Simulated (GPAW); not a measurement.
# The P K excitation threshold of AlP (F-43m) under uniform strain

For each volume the threshold was computed as E(hole) − E(ground) plus the lowest empty eigenvalue of the hole cell (GPAW, LDA, 8-atom cell, total energies on 3×3×3 k points, the eigenvalue on 5×5×5, hole spin-paired). The values are raw, 16 eV above the value with the free atom's term for the hole's spin taken off; only their change is used. The threshold is the spectrum's zero, where absorption may be weak, not the visible edge.

| volume | ln(V/V₀) | threshold (eV) |
| --- | --- | --- |
| V × 0.94 | -0.06188 | 2146.255 |
| V × 0.97 | -0.03046 | 2146.342 |
| V × 1 | +0.00000 | 2146.415 |
| V × 1.03 | +0.02956 | ? |
| V × 1.06 | +0.05827 | 2146.507 |

The database entry behind the starting cell differs from later determinations by our own check (0.1 to 0.3 % short, probably kX units), so it need not match the best structure at ambient conditions.

Fit a straight line in ln(V/V₀), give its slope, and predict the threshold at V × 1.03.

The means of the given rows are x̄ = -0.00852 and Ē = 2146.380 eV. Σ(x − x̄)(E − Ē) = 0.01628 and Σ(x − x̄)² = 0.007862, so the slope is +2.07 eV, and the line passes the given rows within 0.018 eV. At x = +0.02956 it gives 2146.380 + (+2.07) × (+0.03808) = 2146.459 eV. The run gives 2146.471 eV, a miss of -0.012 eV over a total move of +0.252 eV. The rows bend away from the line, so the slope is only a mean over the range. It stands for the clamped-ion volume deformation potential of the lowest empty level of the hole cell on this mesh (the hole may pull it below the band edge) against the P 1s level, with the hole's relaxation included: the threshold rises by 0.021 eV for 1 % of expansion. The charged cell's image error also scales with the cell's size and isn't taken out.

Wall times in the study that this comes from, which may hold more runs than are used here (GPAW, LDA, AlP, cutoff 430 eV), all on 4 MPI ranks of Intel Xeon Platinum 8559C (Emerald Rapids), shared host:

| run | atoms | k-mesh | spectrum's k-mesh | empty bands | core hole | wall time |
| --- | --- | --- | --- | --- | --- | --- |
| SCF | 2 | 8×8×8 | – | – | – | 3.9 s |
| core-level spectrum | 8 | 3×3×3 | 5×5×5 | 99 | FCH | 22 s |
| core-level spectrum | 8 | 3×3×3 | 5×5×5 | 94 | FCH | 20 s |
| core-level spectrum | 8 | 3×3×3 | 5×5×5 | 96 | FCH | 22 s |
| core-level spectrum | 8 | 3×3×3 | 5×5×5 | 102 | FCH | 24 s |
| core-level spectrum | 8 | 3×3×3 | 5×5×5 | 105 | FCH | 26 s |

[Hosts, paths, dates, database ids (printed as entryN), source tags and the programs' standing remarks are cut or masked in the printed files.]

[Lists of maxima count a maximum above −3 eV only where it reaches 4 % of the highest in the window and stands out from its surroundings by 2 % of it (1.5 % where it reaches 55 %); shoulders and weaker maxima are passed over, and of the rest the first, up to two pre-edge ones and the few strongest are named.]
